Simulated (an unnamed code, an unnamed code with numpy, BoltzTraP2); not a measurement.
# HfSeS: |S| of holes against n = N_ionised, fitted and tested on a withheld row

System: HfSeS, 1 Hf, 1 Se and 1 S in the cell, space group P3m1. Cell as run: a = 3.625, b = 3.625, c = 5.874 Å, angles 90.0, 90.0, 120.0°, 3 atoms. From the study “HfSeS: polar coupling, polarons and model mobilities”.

Method: DFT PBEsol+D4, scalar-relativistic, plane waves, PAW (unnamed code). Settings shared by all rows: cutoff 420 eV. The relaxation-time mobilities include in-scattering, computed again from the inputs after a first pass without it. The continuum model cannot tell whether a carrier traps itself on a few atoms, as holes do in many halides and oxides. Two models stand side by side: the polaron model dresses the carrier and counts polar modes alone, while the relaxation-time model keeps the bare mass and adds acoustic and impurity scattering, so their mobilities need not agree. Hellwarth's formula also reads low where kT is well under the phonon energy, by about 3kT/2ħω. These are closed-form models on parabolic, isotropic bands, good for trends.

Parabolic valleys; elastic rates added, polar scattering with in-scattering (Rode's ladder).

Results; the value marked ? is withheld:

| n = N_ionised (cm⁻³) | \|S\| of holes (μV/K) |
| --- | --- |
| 1.000e15 | 1035 |
| 1.000e16 | 836 |
| 1.000e17 | ? |
| 1.000e18 | 445 |
| 1.000e19 | 262 |
| 1.000e20 | 110 |

Q: Choose a law, fit it, and give the withheld |S| of holes (n = N_ionised = 1.000e17 cm⁻³).

**Law.** For a non-degenerate semiconductor the Seebeck coefficient moves by (k/e) ln 10 = 198 μV/K for each decade of carriers, a straight line in log10 n. Only rows with |S| over 200 μV/K (a picked bound, near the onset of degeneracy) and past any maximum of |S| are used. In symbols, S = c0 + c1 log10 n, with |S| of holes in μV/K.

**Fit.** Least squares on 4 rows: the means are 17 for log10 n and 644.5 for the value; the sums about the means are Sxx = 10 and Sxy = -1937. So c1 = Sxy/Sxx = -193.7 and c0 = 644.5 − c1 × 17 = 3937.4.

| n = N_ionised (cm⁻³) | log10 n | computed | fit | computed − fit |
| --- | --- | --- | --- | --- |
| 1.000e15 | 15 | 1035 | 1031.9 | 3.1 |
| 1.000e16 | 16 | 836 | 838.2 | -2.2 |
| 1.000e18 | 18 | 445 | 450.8 | -5.8 |
| 1.000e19 | 19 | 262 | 257.1 | 4.9 |

The slope is -194 μV/K a decade, 98 % of the non-degenerate 198.

**Prediction.** At n = N_ionised = 1.000e17 cm⁻³, log10 n = 17, so the law predicts 644.5 μV/K. The computed value is 639 μV/K, 5.5 below the prediction (0.9 % of it). The row lies between fitted rows, so this is an interpolation. The miss is 1.3 times the rms residual of the fit, 4.2.

Wall times in the study that this comes from, which may hold more runs than are used here (PBEsol+D4, HfSeS, 3 atoms), all on 2 threads of Intel Xeon Platinum 8488C (Sapphire Rapids), shared host:

| program | run | k-mesh | cutoff | dense mesh | runs | wall time |
| --- | --- | --- | --- | --- | --- | --- |
| unnamed code | SCF | 6×6×4 | 420 eV | – | 1 | 1.9 s |
| unnamed code | cell relaxation | 9×9×6 | 420 eV | – | 1 | 33 s |
| unnamed code | SCF | 9×9×6 | 420 eV | – | 1 | 4.9 s |
| unnamed code | cell relaxation | 12×12×6 | 420 eV | – | 2 | 13 to 25 s each |
| unnamed code | SCF, dense-mesh levels and bands, from a saved state | 12×12×6 | 420 eV | 18×18×10 | 1 | 20 s |
| unnamed code | SCF and states at listed k-points, from a saved state | 12×12×6 | 420 eV | – | 1 | 9.7 s |
| BoltzTraP2 | BoltzTraP2 interpolation and integration | – | – | 18×18×10 | 1 | 4.1 s |
| unnamed code | relaxation of atoms and states at listed k-points | 9×9×6 | 420 eV | – | 6 | 17 to 45 s each |
| unnamed code | relaxation of atoms | 9×9×6 | 420 eV | – | 1 | 18 s |
| unnamed code | DFPT phonons | 12×12×6 | 420 eV | – | 1 | 4.3 min |

[Hosts, paths, dates, database ids (printed as entryN), source tags and the programs' standing remarks are cut or masked in the printed files.]
